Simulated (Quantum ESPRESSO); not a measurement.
# Wannier-interpolated electron–phonon scattering in ZrN (Fm-3m), part 3 of 4

How strongly do phonons scatter the electrons of ZrN (Fm-3m), and how dense must the meshes be?

Quantum ESPRESSO 7.5; DFT LDA, scalar-relativistic, plane waves, PseudoDojo 0.4.1 norm-conserving pseudopotentials.

So far. Step 3 (Ground state): The Fermi level lies at 18.19 eV and the pressure is -0.017 GPa. Step 4 (Phonons on the coarse mesh): The lowest mode off the zone centre lies at 156 cm⁻¹ and the highest of all solved modes at 528 cm⁻¹, so the solved wavevectors are stable. The acoustic modes at the centre lie within 9.8 cm⁻¹ of zero before the sum rule is imposed.

### 7. Wannier functions and couplings

Projections Zr s, d and N p start 9 Wannier functions; states up to 2.5 eV over the Fermi level are frozen, and the projected functions are kept without the localisation step. Hamiltonian, force constants and couplings go to real space.

epw1.in

```
--
&inputepw
   prefix = 'x'
   outdir = './tmp'
   dvscf_dir = './save'
   elph = .true.
   etf_mem = 1
   nbndsub = 9
   bands_skipped = 'exclude_bands = 1-5'
   use_ws = .true.
   vme = 'wannier'
   asr_typ = 'crystal'
   nk1 = 9
   nk2 = 9
   nk3 = 9
   nq1 = 3
   nq2 = 3
   nq3 = 3
   amass(1) = 91.224
   amass(2) = 14.007
   epwwrite = .true.
   epwread = .false.
   wannierize = .true.
   num_iter = 0
   dis_win_max = 58.19
   dis_froz_max = 20.688
   proj(1) = 'Zr:s;d'
   proj(2) = 'N:p'
   wdata(1) = 'dis_num_iter = 600'
   wdata(2) = 'guiding_centres = .true.'
   wdata(3) = 'num_print_cycles = 50'
   wdata(4) = 'dis_mix_ratio = 0.7'
   band_plot = .true.
   filkf = 'path.dat'
   filqf = 'path.dat'
   fsthick = 100.0
   efermi_read = .true.
   fermi_energy = 18.1881
/
```

On the command line:

```sh
$ OMP_NUM_THREADS=1 mpirun -n 8 epw.x -nk 8 -in epw1.in > epw1.out
```

What it wrote:

```text
[the first part of the log is left out]
     Number of WS vectors for phonons       81
     Number of WS vectors for electron-phonon       81
     Maximum number of cores for efficient parallelization      162
     Inside velocity step 1
     Velocity matrix elements calculated
     Writing Hamiltonian, Dynamical matrix and EP vertex in Wann rep to file
     ===================================================================
     Memory usage:  VmHWM =       540Mb
                   VmPeak =      1011Mb
     ===================================================================
     Using q-mesh file: path.dat
     WARNING: q-point weigths do not add up to 1 [loadqmesh_serial]
     Size of q point mesh for interpolation:         38
     Using k-mesh file: path.dat
     WARNING: k-point weigths do not add up to 1 [loadkmesh_para]
     Size of k point mesh for interpolation:         38
     Fermi energy coarse grid =  18.188104 eV
     ===================================================================
     Fermi energy is read from the input file: Ef =  18.188100 eV
     ===================================================================
     Skipping    5 occupied bands:
     The Fermi level will be determined with   7.00000 electrons
              ibndmin =     1  ebndmin =    10.319 eV
              ibndmax =     9  ebndmax =    33.725 eV
     Number of ep-matrix elements per pool :         2430 ~=   18.98 Kb (@ 8 bytes/ DP)
     We only need to compute       38 q-points
     ===================================================================
     Memory usage:  VmHWM =       540Mb
                   VmPeak =      1011Mb
     ===================================================================
```

Run time: 36 min. Hardware: 8 MPI ranks of Arm Neoverse N1, shared host.

This step gave:

```
r.m.s. error of the interpolated bands from 2 eV under to 1 eV over the Fermi level : 7.3 meV
largest error in that range                                                         : 23.6 meV
lowest interpolated frequency on the path                                           : 0 cm⁻¹
```

The electronic bands at the labelled points (eV, zero at the Fermi level; # counts the bands kept):

```csv
point,#1,#2,#3,#4,#5,#6,#7
K,-5.59,-4.71,-4.54,-0.72,3.60,3.90,5.62
0.46 of the way,-6.53,-5.39,-4.48,1.10,1.15,3.08,3.73
Γ,-2.67,-2.67,-2.67,-0.43,-0.43,-0.43,1.67
halfway,-5.72,-4.72,-4.72,0.69,1.14,1.14,4.98
L,-7.86,-5.87,-5.87,3.20,3.27,3.27,5.02
halfway,-6.79,-5.30,-5.22,1.55,2.00,3.90,6.09
W,-5.57,-4.75,-4.75,1.08,1.08,4.84,5.05
halfway,-4.61,-4.47,-4.47,-1.46,3.62,4.57,4.83
X,-4.49,-3.65,-3.14,-3.14,3.58,4.83,4.83
```

The same for Wannier interpolation:

| point | #1 | #2 | #3 | #4 | #5 | #6 | #7 |
| --- | --- | --- | --- | --- | --- | --- | --- |
| K | -5.59 | -4.71 | -4.53 | -0.72 | 3.75 | 3.98 | 6.62 |
| Γ | -2.67 | -2.67 | -2.67 | -0.43 | -0.43 | -0.43 | 1.67 |
| L | -7.87 | -5.88 | -5.88 | 3.19 | 3.24 | 3.24 | 8.50 |
| W | -5.58 | -4.75 | -4.75 | 1.08 | 1.08 | 4.85 | 6.07 |
| X | -4.49 | -3.66 | -3.13 | -3.13 | 4.39 | 4.82 | 4.82 |

The first set of electronic bands as a text plot (rows in eV, shown from -7.9 to 8.0 only):

```
    7.7 |  **   *                       ***   *****
    7.0 | *      *                    **           *
    6.3 |*        **                ****       **** ********
    5.7 |**         *              ***  *   ***    ***      *****
    5.0 |  ***       **          ***     ***          ***********
    4.4 |     ***    ***        ***                ***      ****
    3.7 |**      *     ****  ***              *****         *  **
    3.0 | *** *******      **   *       *******           **
    2.4 |    *    ** *****    **      ***     ***
    1.7 |    ****   *   ******      ****       *****     *
    1.1 |  **    *** **            ***             ******
    0.4 | *         ******      ****                     *
   -0.3 |              *********
   -0.9 |*                                                **
   -1.6 |                                                   *
   -2.2 |                                                    **
   -2.9 |               ******                                 **
   -3.6 |            *****    ***                            ****
   -4.2 |*       *******        ***                         *****
   -4.9 |******** *****          *****             **********
   -5.5 |* *******  *              *  *************   ****
   -6.2 | ***    ***                **             ***
   -6.9 |    ****                     **         **
   -7.5 |                               *********
         K                 Γ               L            W       X
```

Phonon branches along the path, in cm⁻¹:

```csv
point,branch 1,branch 2,branch 3,branch 4,branch 5,branch 6
K,181,201,227,474,501,520
0.46 of the way,152,195,214,494,515,530
Γ,0,0,0,508,508,508
halfway,137,137,218,504,517,517
L,167,167,253,518,532,532
halfway,176,196,235,498,506,532
W,179,218,218,480,480,530
halfway,181,195,223,473,493,514
X,180,180,219,473,500,500
```

The phonon branches as a text plot (rows in cm⁻¹):

```
    524 |**************          ****************************
    502 |*****   ***********************      ******        *****
    480 |********                                  **************
    457 |
    435 |
    413 |
    390 |
    368 |
    346 |
    323 |
    301 |
    279 |
    256 |                               *******
    234 |****                       ****       *****      ***
    212 | **********               *               ********* ****
    190 |**      *  *            **            **** *************
    167 |  ****** ** **               **************
    145 |        ****  *        *  ***
    123 |           ***          **
    100 |            *****    ***
     78 |              ***
     56 |               ***  ***
     33 |                 *  *
     11 |                  **
         K                 Γ               L            W       X
```

Near the Fermi level the interpolated bands miss those of pw.x by 7 meV r.m.s. and 24 meV at most, each level matched to the nearest interpolated one; the r.m.s. value is under the 60 meV set for going on.

### 8. Coupling and Tc: fine k 16×16×16, q 8×8×8, width 0.15 eV, window 0.61 eV

The couplings are interpolated to a fine mesh near the Fermi level; their sum gives α²F and λ, and the linearised gap equation gives Tc.

a2f-1.in

```
--
&inputepw
   prefix = 'x'
   outdir = './tmp'
   dvscf_dir = './save'
   elph = .true.
   etf_mem = 1
   nbndsub = 9
   bands_skipped = 'exclude_bands = 1-5'
   use_ws = .true.
   vme = 'wannier'
   asr_typ = 'crystal'
   nk1 = 9
   nk2 = 9
   nk3 = 9
   nq1 = 3
   nq2 = 3
   nq3 = 3
   amass(1) = 91.224
   amass(2) = 14.007
   epwwrite = .false.
   epwread = .true.
   wannierize = .false.
   nkf1 = 16
   nkf2 = 16
   nkf3 = 16
   nqf1 = 8
   nqf2 = 8
   nqf3 = 8
   mp_mesh_k = .true.
   ephwrite = .true.
   eliashberg = .true.
   liso = .true.
   limag = .true.
   tc_linear = .true.
   tc_linear_solver = 'lapack'
   fsthick = 0.61
   degaussw = 0.15
   degaussq = 0.5
   nqstep = 500
   muc = 0.13
   wscut = 0.3
   nsiter = 500
   nstemp = 7
   temps = 0.5 1.0 2.0 4.0 8.0 16.0 32.0
/
```

On the command line:

```sh
$ OMP_NUM_THREADS=1 mpirun -n 8 epw.x -nk 8 -in a2f-1.in > a2f-1.out
```

What it wrote:

```text
[the first part of the log is left out]
            Electron smearing (eV) =    0.150000000000000D+00
                 Fermi window (eV) =    0.610000000000000D+00
     Finish writing .ephmat files
     ===================================================================
     Memory usage:  VmHWM =        69Mb
                   VmPeak =       545Mb
     ===================================================================
     Finish writing dos file x.dos
     Finish writing phdos files x.phdos and x.phdos_proj
     ===================================================================
     Solve isotropic Eliashberg equations
     ===================================================================
     Finish reading freq file
                  Fermi level (eV) =     1.8194835643E+01
     DOS(states/spin/eV/Unit Cell) =     3.7206744380E-01
            Electron smearing (eV) =     1.5000000000E-01
                 Fermi window (eV) =     6.1000000000E-01
     Nr irreducible k-points within the Fermi shell =        48 out of       145
           3 bands within the Fermi window
     Finish reading egnv file
     Max nr of q-points =       194
     Finish reading ikmap files
     Start reading .ephmat files
     Finish reading .ephmat files
     a2f file is not found to estimate initial gap: calculating a2f files
     Finish reading a2f file
     Electron-phonon coupling strength =    0.6349873
     Estimated Tc using McMillan expression =   7.8508 K for muc =   0.1300
     Estimated Tc using Allen-Dynes modified McMillan expression =   8.0813 K
     Estimated Tc using SISSO machine learning model =   7.8407 K
     Estimated w_log =  34.4144 meV
     Estimated BCS superconducting gap using McMillan Tc =   1.1907 meV
     WARNING WARNING WARNING
     The code may crash since tempsmax =   32.000 K is larger than McMillan Tc =     7.851 K
     Start: Solving (isotropic) linearized Eliashberg equation with solver = lapack
     For the first Temp.    0.50  K
       Total number of frequency points nsiw(     1) =   1108
       Cutoff frequency wscut =     0.3001
     Superconducting transition temp. Tc is the one which has Max. eigenvalue close to 1
      -----------------------------------------------------------------
             Temp.       Max.         nsiw     wscut    Nr. of iters
             (K)       eigenvalue    (itemp)   (eV)      to Converge
      -----------------------------------------------------------------
             0.50      2.4705189     1108      0.3001        1
             1.00      2.1257494      554      0.3002        1
             2.00      1.7826336      277      0.3005        1
             4.00      1.4420226      139      0.3021        1
             8.00      1.1048615       69      0.3010        1
            16.00      0.7735721       35      0.3075        1
            32.00      0.4513430       17      0.3032        1
      -----------------------------------------------------------------
     Finish: Solving (isotropic) linearized Eliashberg equation
```

Wall time 8.4 min (8 MPI ranks); 67 min of CPU time.

This step gave:

```yaml
coupling_constant_lambda: 0.6350
log_mean_phonon_energy_omega_log: 34.41 meV
density_of_states_at_the_fermi_level: 0.3721 states/eV a spin and cell
fermi_level_on_the_fine_mesh: 18.19 eV
```

The a2F by phonon energy; read off at these points:

```csv
phonon energy (meV),a2F
0.1,0
1.9,0
4.2,0
6.0,0
7.7,0
10.1,0.0029
11.8,0.009
13.6,0.0096
15.9,0.0165
17.7,0.0747
20.0,0.136
21.7,0.962
23.5,0.204
25.8,0.705
26.4,0.786
27.6,0.435
29.3,0.181
31.7,0.0231
33.4,0
35.2,0
37.5,0
39.3,0
41.0,0
43.3,0
45.1,0
46.8,0
49.2,0
50.9,0
52.7,0
55.0,0
56.8,0
59.1,0.325
59.7,0.401
60.9,0.778
62.6,1.50
63.2,1.55
64.9,1.20
65.5,1.24
66.7,0.0524
68.4,0
70.8,0
72.5,0
```

λ = 0.635 and ħω_log = 34.4 meV. The eigenvalue passes 1 near 10.0 K.

### 9. Resistivity: fine k 20×20×20, q 10×10×10, adaptive width, window 0.32 eV

The Boltzmann equation is solved by iteration on a fine mesh; only states within the window around the Fermi level enter.

bte-1.in

```
--
&inputepw
   prefix = 'x'
   outdir = './tmp'
   dvscf_dir = './save'
   elph = .true.
   etf_mem = 1
   nbndsub = 9
   bands_skipped = 'exclude_bands = 1-5'
   use_ws = .true.
   vme = 'wannier'
   asr_typ = 'crystal'
   nk1 = 9
   nk2 = 9
   nk3 = 9
   nq1 = 3
   nq2 = 3
   nq3 = 3
   amass(1) = 91.224
   amass(2) = 14.007
   epwwrite = .false.
   epwread = .true.
   wannierize = .false.
   nkf1 = 20
   nkf2 = 20
   nkf3 = 20
   nqf1 = 10
   nqf2 = 10
   nqf3 = 10
   mp_mesh_k = .true.
   scattering = .true.
   iterative_bte = .true.
   epmatkqread = .false.
   assume_metal = .true.
   int_mob = .false.
   carrier = .false.
   ngaussw = -99
   mob_maxiter = 200
   broyden_beta = 0.7
   fsthick = 0.32
   degaussw = 0.0
   nstemp = 6
   temps = 150 200 273 300 400 500
   restart = .false.
   selecqread = .false.
/
```

On the command line:

```sh
$ OMP_NUM_THREADS=1 mpirun -n 8 epw.x -nk 8 -in bte-1.in > bte-1.out
```

What it wrote:

```text
[the first part of the log is left out]
     =============================================================================================
     Start solving iterative Boltzmann Transport Equation
     =============================================================================================
     Iteration number:         1
     =============================================================================================
       Temp     Fermi        DOS        Population SR                 Conductivity
        [K]      [eV]    [states/Ry] [carriers per cell]               [Ohm.cm]^-1
     =============================================================================================
      150.000  18.2565   0.28966E+02  -0.85768E-15    0.175332E+06    0.247740E-12    0.409983E-12
                                       0.72720E-14    0.253860E-12    0.175332E+06    0.676025E-11
                                       0.15418E-14    0.407560E-12    0.257816E-11    0.175332E+06
      200.000  18.2550   0.29397E+02  -0.85454E-16    0.143333E+06    0.595112E-13    0.106545E-12
                                      -0.35527E-14   -0.118902E-13    0.143333E+06   -0.377073E-12
                                      -0.20411E-14    0.100807E-12   -0.116504E-11    0.143333E+06
      273.000  18.2520   0.18500E+02   0.94926E-16    0.110747E+06   -0.237505E-12   -0.206507E-12
                                       0.22204E-15   -0.233004E-13    0.110747E+06   -0.105784E-11
                                      -0.28560E-15    0.861117E-13   -0.136253E-12    0.110747E+06
      300.000  18.2507   0.16454E+02   0.31382E-15    0.101168E+06    0.777767E-13    0.408002E-14
                                       0.33307E-14   -0.214969E-12    0.101168E+06    0.775088E-12
                                      -0.22856E-14    0.134005E-12   -0.169579E-13    0.101168E+06
      400.000  18.2453   0.50495E+00  -0.55922E-15    0.740700E+05   -0.271303E-13    0.873254E-13
                                      -0.24425E-14    0.653039E-14    0.740700E+05    0.332005E-13
                                       0.30511E-14   -0.155054E-13    0.380262E-12    0.740700E+05
      500.000  18.2397   0.87724E-02  -0.53335E-15    0.568652E+05   -0.103904E-12    0.764942E-13
                                      -0.66613E-15   -0.208678E-13    0.568652E+05    0.289919E-12
                                       0.84355E-15    0.861704E-13    0.318225E-12    0.568652E+05
                                                      0.175332E+06    Max error
     [...]
     Iteration number:        16
     =============================================================================================
       Temp     Fermi        DOS        Population SR                 Conductivity
        [K]      [eV]    [states/Ry] [carriers per cell]               [Ohm.cm]^-1
     =============================================================================================
      150.000  18.2565   0.28966E+02  -0.32140E-16    0.185378E+06    0.492233E-12   -0.632067E-12
                                      -0.36082E-14   -0.788913E-12    0.185378E+06    0.426186E-11
                                      -0.12506E-13    0.407717E-12    0.630955E-11    0.185378E+06
      200.000  18.2550   0.29397E+02  -0.91324E-16    0.152177E+06    0.416118E-13    0.257405E-12
                                      -0.35527E-14    0.329258E-12    0.152177E+06    0.270010E-11
                                       0.17638E-15   -0.269260E-13    0.265981E-11    0.152177E+06
      273.000  18.2520   0.18500E+02  -0.57580E-15    0.117987E+06   -0.162814E-12    0.122399E-12
                                      -0.13323E-14    0.206433E-12    0.117987E+06    0.219540E-11
                                      -0.95403E-15    0.184555E-14    0.232953E-11    0.117987E+06
      300.000  18.2507   0.16454E+02   0.87582E-16    0.107847E+06   -0.149211E-12    0.175524E-12
                                       0.17764E-14   -0.298687E-13    0.107847E+06    0.170487E-12
                                       0.23753E-14    0.125607E-12   -0.132333E-11    0.107847E+06
      400.000  18.2453   0.50495E+00  -0.56221E-15    0.790449E+05   -0.120265E-12    0.148146E-14
                                       0.44409E-15   -0.286019E-12    0.790449E+05    0.312588E-12
                                      -0.16134E-14    0.218819E-13    0.108908E-11    0.790449E+05
      500.000  18.2397   0.87724E-02  -0.91457E-16    0.606863E+05   -0.642972E-13   -0.123896E-13
                                      -0.88818E-15   -0.562008E-13    0.606863E+05    0.262896E-12
                                      -0.71186E-15   -0.207649E-13    0.563707E-12    0.606863E+05
                                                      0.631640E-06    Max error
```

Elapsed: 14 min, on 8 MPI ranks.

Numbers from this step:

```yaml
iterations: 16
resistivity_at_300_k: 9.272 μΩ cm
```

Resistivity, by row:

```
T (K)  rho_xx (μΩ cm)  rho_yy  rho_zz  relaxation-time approximation, mean of the axes (μΩ cm)
  150           5.394   5.394   5.394                                                    4.384
  200           6.571   6.571   6.571                                                    5.296
  273           8.476   8.476   8.476                                                    6.795
  300           9.272   9.272   9.272                                                    7.428
  400           12.65   12.65   12.65                                                    10.13
  500           16.48   16.48   16.48                                                     13.2
```

ρ(300 K) = 9.27 μΩ cm; the relaxation-time start gave 7.43. One mesh does not show convergence. The largest adaptive width printed is 0.46 eV, against a window of 0.32 eV outside which no state is counted.

(Part 3 of 4 ends here.)

[The logs of pw.x and epw.x are selected lines.]

[Logs are printed without paths, hosts, clocks, repeated set-up lines and the standing remarks that a program may print on its own settings, such as how far it seeks lower states.]

[Hosts, paths, dates, database ids (printed as entryN), source tags and the programs' standing remarks are cut or masked in the printed files.]
